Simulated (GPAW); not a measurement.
# SrVO3: what the settings do to the optical spectrum

Aim: to see which settings the spectrum of SrVO3 depends on, and what each costs.

Main program and level: GPAW 26.7.0; DFT, PBE, plane-wave PAW (GPAW data sets), scalar-relativistic, RPA, optical limit.

This is a report of a sequence of runs, with most program output left out.

### 1. The starting structure

It takes space group Pm-3m (No. 221, cubic). Conventional cell: a = 3.841 Å, b = 3.841 Å, c = 3.841 Å, α = 90.00°, β = 90.00°, γ = 90.00°. Sr has 12 O at 2.72 Å nearest. Nearest to V lie 6 O at 1.92 Å. Nearest to O lie 2 V at 1.92 Å and 4 Sr at 2.72 Å. Farther neighbours and most contacts between anions are not listed.

### 2. Ground state

The self-consistent density comes first; it also tells whether there is a gap, which decides the occupations and the need for a Drude term.

This step: DFT, PBE, plane-wave PAW (GPAW data sets), scalar-relativistic, ground state (GPAW 26.7.0).

The input, gs.py:

```python
from ase import Atoms
from ase.dft.bandgap import bandgap
from gpaw import GPAW, PW, FermiDirac

atoms = Atoms(['Sr', 'V', 'O', 'O', 'O'],
              cell=[[3.840900000000, 0.000000000000, 0.000000000000],
                    [0.000000000000, 3.840900000000, 0.000000000000],
                    [0.000000000000, 0.000000000000, 3.840900000000]],
              scaled_positions=[[0.500000000000, 0.500000000000, 0.500000000000],
                                [0.000000000000, 0.000000000000, 0.000000000000],
                                [0.000000000000, 0.000000000000, 0.500000000000],
                                [0.000000000000, 0.500000000000, 0.000000000000],
                                [0.500000000000, 0.000000000000, 0.000000000000]],
              pbc=[True, True, True])
atoms.set_initial_magnetic_moments([0.0, 2.0, 0.0, 0.0, 0.0])
atoms.calc = GPAW(mode=PW(450), xc='PBE', kpts={'size': (6, 6, 6), 'gamma': True},
                  occupations=FermiDirac(0.05), maxiter=150, txt='gs.txt')
print('energy (eV)', atoms.get_potential_energy())
print('Fermi level (eV)', atoms.calc.get_fermi_level())
print('valence electrons', atoms.calc.get_number_of_electrons())
print('gap (eV)', bandgap(atoms.calc, output=None)[0])
print('direct gap (eV)', bandgap(atoms.calc, direct=True, output=None)[0])
print('moments', atoms.get_magnetic_moments().round(3).tolist())
atoms.calc.write('gs.gpw')
```

Command:

```console
OMP_NUM_THREADS=1 python gs.py
```

Run time: 28 s. Hardware: 1 thread of Arm Neoverse V2, shared host; peak memory 0.17 GiB.

Read-outs, printed or worked out from the files:

```
energy       : -36.64 eV
Fermi energy : 8.688 eV
electrons    : 41
site moments : 0.001, 0.449, -0.004, -0.004, -0.004 μB
```

There are states at the Fermi level within the smearing, so the occupations stay smeared and the carriers get a Drude term.

### 3. Bands for the response

The response needs many more empty bands than the density does.

This step: DFT, PBE, plane-wave PAW (GPAW data sets), scalar-relativistic, bands at fixed density (GPAW 26.7.0).

The input, nscf.py:

```python
from ase.dft.bandgap import bandgap
from gpaw import GPAW, FermiDirac

calc = GPAW('gs.gpw').fixed_density(kpts={'size': (10, 10, 10), 'gamma': True}, nbands=48, convergence={'bands': 42},
                                    occupations=FermiDirac(0.05), txt='nscf.txt')
print('gap (eV)', bandgap(calc, output=None)[0])
print('direct gap (eV)', bandgap(calc, direct=True, output=None)[0])
print('top band over the Fermi level (eV)', min(calc.get_eigenvalues(kpt=k)[41] for k in range(len(calc.get_ibz_k_points()))) - calc.get_fermi_level())
calc.write('full.gpw', mode='all')
```

Command:

```console
OMP_NUM_THREADS=1 python nscf.py
```

It took 91 s on 1 thread; peak memory 0.29 GiB.

### 4. Dielectric function, RPA

Transitions between filled and empty bands, summed over the zone, give the optical response, so mesh, band count and broadening shape it.

The induced potential is part of this response.

This step: DFT, PBE, plane-wave PAW (GPAW data sets), scalar-relativistic, RPA, optical limit (GPAW 26.7.0).

The input, df.py:

```python
from gpaw.response.df import DielectricFunction

df = DielectricFunction('full.gpw', frequencies={'type': 'nonlinear', 'domega0': 0.03, 'omega2': 8},
                        ecut=80,
                        eta=0.1,
                        nbands=42,
                        rate=0.03,
                        txt='df.txt')
for direction in ['x']:
    df.get_dielectric_function(xc='RPA', direction=direction, filename=f'df_{direction}.csv')
```

Command:

```console
OMP_NUM_THREADS=1 python df.py
```

Elapsed: 20 s, on 1 thread; peak memory 0.43 GiB.

Numbers from this step:

| Property | Result |
| --- | --- |
| centre of weight of the strongest loss peak in the window | 1.035 eV |

The Im ε, E ∥ x has structure finer than the step of the table below, so its rows give means over 0.5 eV, whole bins alone (the curve runs from 0.305 to 15.0 eV). Peaks (eV: height): 3.64: 7.03, 6.87: 4.24, 8.58: 4.07, 11.87: 2.60.

Sum at mesh points, not converged in k. Im ε, E ∥ x against photon energy; means over each step:

```tsv
photon energy (eV)	Im ε, E ∥ x
1.0	0.655
1.5	0.269
2.0	0.367
2.5	0.490
3.0	2.45
3.5	6.31
4.0	5.52
4.5	3.99
5.0	2.81
5.5	2.55
6.0	2.75
6.5	3.10
7.0	4.02
7.5	3.36
8.0	2.98
8.5	3.72
9.0	3.62
9.5	2.97
10.0	3.14
10.5	2.39
11.0	1.87
11.5	2.10
12.0	2.42
12.5	1.86
13.0	1.50
13.5	0.920
14.0	0.772
14.5	0.640
```

### 5. Carrier damping, 0.4 eV

The Drude term's damping is changed.

Changes to df.py since step 4:

```diff
@@ -6,3 +6,3 @@
                         nbands=42,
-                        rate=0.03,
+                        rate=0.4,
                         txt='df.txt')
```

Command:

```console
OMP_NUM_THREADS=1 python df.py
```

Run time: 20 s. Hardware: 1 thread; peak memory 0.43 GiB.

The runs together. Im ε against photon energy; read off at these points:

```tsv
photon energy (eV)	base run	carrier damping, 0.4 eV
0.50	4.32	-
1.00	0.598	-
1.50	0.260	1.24
2.00	0.368	0.811
2.50	0.426	0.659
3.00	1.95	2.08
3.50	6.55	6.64
3.64	7.01	7.09
4.00	5.82	5.88
4.50	3.99	4.03
5.00	2.58	2.61
5.50	2.49	2.51
6.00	2.91	2.93
6.50	2.82	2.84
6.87	4.22	4.23
7.00	4.05	4.06
7.50	3.26	3.27
8.00	2.84	2.85
8.50	3.87	3.88
8.58	4.07	4.07
9.00	3.75	3.75
9.50	2.94	2.95
10.00	3.34	3.34
10.50	2.28	2.28
11.00	1.86	1.86
11.50	2.10	2.10
11.87	2.60	2.60
12.00	2.44	2.44
12.50	1.75	1.75
13.00	1.54	1.54
13.50	0.882	0.883
14.00	0.752	0.753
14.50	0.612	0.614
```

The most distinct maxima of the Im ε (base run) lie at 3.64, 6.87, 8.58 and 11.87 eV, the highest at 3.64 eV. 

### 6. A changed input

In this try the input is made faulty on purpose, to show what that does.

The input, df.py:

```python
from gpaw.response.df import DielectricFunction

df = DielectricFunction('full.gpw', frequencies={'type': 'nonlinear', 'domega0': 0.03, 'omega2': 8},
                        ecut=1,
                        eta=0.1,
                        nbands=42,
                        rate=0.03,
                        txt='df.txt')
for direction in ['x']:
    df.get_dielectric_function(xc='RPA', direction=direction, filename=f'df_{direction}.csv')
```

Command:

```console
OMP_NUM_THREADS=1 python df.py
```

Elapsed: 18 s, on 1 thread; peak memory 0.27 GiB.

The run finished. A setting was moved off its sound value on purpose, so it serves as a test and not as the result.

The fault put into the input: a local-field cutoff so low that hardly any G vector is left.

The cure is to go back to the base run's input.

The centre of weight of the strongest loss peak goes from 1.04 to 1.02 eV, at about the same cost with the bands' step included (this step alone took 18 s, against 20 s).

The Im ε has structure finer than the step of the table below, so its rows give means over 0.5 eV, whole bins alone (the curve runs from 0.305 to 15.0 eV). Peaks (eV: height): sound run 3.64: 7.03, 6.87: 4.24, 8.58: 4.07, 11.87: 2.60; this run 3.59: 7.23, 6.87: 4.15, 8.58: 4.33, 11.71: 2.93.

The runs together. The Im ε by photon energy; means over each step:

```tsv
photon energy (eV)	sound run	this run
1.0	0.655	0.655
1.5	0.269	0.270
2.0	0.367	0.373
2.5	0.490	0.506
3.0	2.45	2.60
3.5	6.31	6.58
4.0	5.52	5.51
4.5	3.99	3.93
5.0	2.81	2.78
5.5	2.55	2.52
6.0	2.75	2.71
6.5	3.10	3.04
7.0	4.02	3.93
7.5	3.36	3.34
8.0	2.98	3.10
8.5	3.72	3.95
9.0	3.62	3.84
9.5	2.97	3.20
10.0	3.14	3.43
10.5	2.39	2.52
11.0	1.87	2.10
11.5	2.10	2.58
12.0	2.42	2.49
12.5	1.86	1.77
13.0	1.50	1.28
13.5	0.920	0.861
14.0	0.772	0.717
14.5	0.640	0.628
```

### 7. Coarser mesh, 6×6×6

A change of the response mesh tests the sum over the zone.

This step: DFT, PBE, plane-wave PAW (GPAW data sets), scalar-relativistic, bands at fixed density (GPAW 26.7.0).

Changes to nscf.py since step 3:

```diff
@@ -3,3 +3,3 @@
 
-calc = GPAW('gs.gpw').fixed_density(kpts={'size': (10, 10, 10), 'gamma': True}, nbands=48, convergence={'bands': 42},
+calc = GPAW('gs.gpw').fixed_density(kpts={'size': (6, 6, 6), 'gamma': True}, nbands=48, convergence={'bands': 42},
                                     occupations=FermiDirac(0.05), txt='nscf.txt')
```

Command:

```console
OMP_NUM_THREADS=1 python nscf.py
```

The job ended after 37 s (1 thread; peak memory 0.21 GiB).

### 8. Dielectric function on the coarser mesh, 6×6×6

This step: DFT, PBE, plane-wave PAW (GPAW data sets), scalar-relativistic, RPA, optical limit (GPAW 26.7.0).

Changes to df.py since step 6:

```diff
@@ -3,3 +3,3 @@
 df = DielectricFunction('full.gpw', frequencies={'type': 'nonlinear', 'domega0': 0.03, 'omega2': 8},
-                        ecut=1,
+                        ecut=80,
                         eta=0.1,
```

Command:

```console
OMP_NUM_THREADS=1 python df.py
```

The job ended after 11 s (1 thread; peak memory 0.42 GiB).

Numbers from this step:

| Property | Result |
| --- | --- |
| centre of weight of the strongest loss peak in the window | 1.628 eV |

The sum runs over mesh points 0.27 Å⁻¹ apart with no interpolation, so peaks are partly noise of the mesh, and the Drude plasma energy, a sum over the Fermi surface, isn't converged.

The Im ε has structure finer than the step of the table below, so its rows give means over 0.5 eV, whole bins alone (the curve runs from 0.305 to 15.0 eV). Peaks (eV: height): base run 3.64: 7.03, 6.87: 4.24, 8.58: 4.07, 11.87: 2.60; dielectric function on the coarser mesh, 6×6×6 3.98: 6.87, 5.03: 4.27, 5.97: 3.52, 7.85: 5.16, 8.58: 4.72, 9.55: 3.69, 11.71: 2.53.

The runs together. Table of Im ε by photon energy; means over each step:

```tsv
photon energy (eV)	base run	dielectric function on the coarser mesh, 6×6×6
1.0	0.655	1.65
1.5	0.269	0.581
2.0	0.367	0.618
2.5	0.490	0.538
3.0	2.45	2.65
3.5	6.31	6.28
4.0	5.52	6.03
4.5	3.99	3.66
5.0	2.81	3.77
5.5	2.55	1.87
6.0	2.75	3.04
6.5	3.10	2.97
7.0	4.02	3.26
7.5	3.36	3.06
8.0	2.98	4.01
8.5	3.72	3.99
9.0	3.62	3.21
9.5	2.97	3.08
10.0	3.14	2.89
10.5	2.39	2.56
11.0	1.87	1.86
11.5	2.10	2.12
12.0	2.42	2.27
12.5	1.86	2.05
13.0	1.50	1.36
13.5	0.920	0.964
14.0	0.772	0.839
14.5	0.640	0.671
```

The centre of weight of the strongest loss peak goes from 1.04 to 1.63 eV, in 43 % of the base run's time with the bands' step included (this step alone took 11 s, against 20 s).

### 9. Outcome

| Property | Result |
| --- | --- |
| centre of weight of the strongest loss peak in the window, first axis | 1.04 eV |

What this shows: The centre of weight of the loss peak moves in “dielectric function on the coarser mesh, 6×6×6” (+57 %). The carriers' damping of 0.03 eV is typed, not computed; it shapes the response at the lowest energies. The magnetic state comes from one start and need not be the lowest. In this version of GPAW the matrix elements of the optical limit are incomplete, which can lower ε − 1 by up to a tenth where first-row anions or d states rule, and shift it by more in d metals. GPAW's carrier term has the form −ωp²/(ω + i·rate)², which damps like twice the rate and fails at low energy, so the curves leave the lowest energies out. In the base run the sum runs over mesh points 0.16 Å⁻¹ apart with no interpolation, so peaks are partly noise of the mesh, and the Drude plasma energy, a sum over the Fermi surface, isn't converged.

[Machine, clock and banner lines and Python warnings are left out of the logs.]

[Logs are printed without paths, hosts, clocks, repeated set-up lines and the standing remarks that a program may print on its own settings, such as how far it seeks lower states.]

[Hosts, paths, dates, database ids (printed as entryN), source tags and the programs' standing remarks are cut or masked in the printed files.]
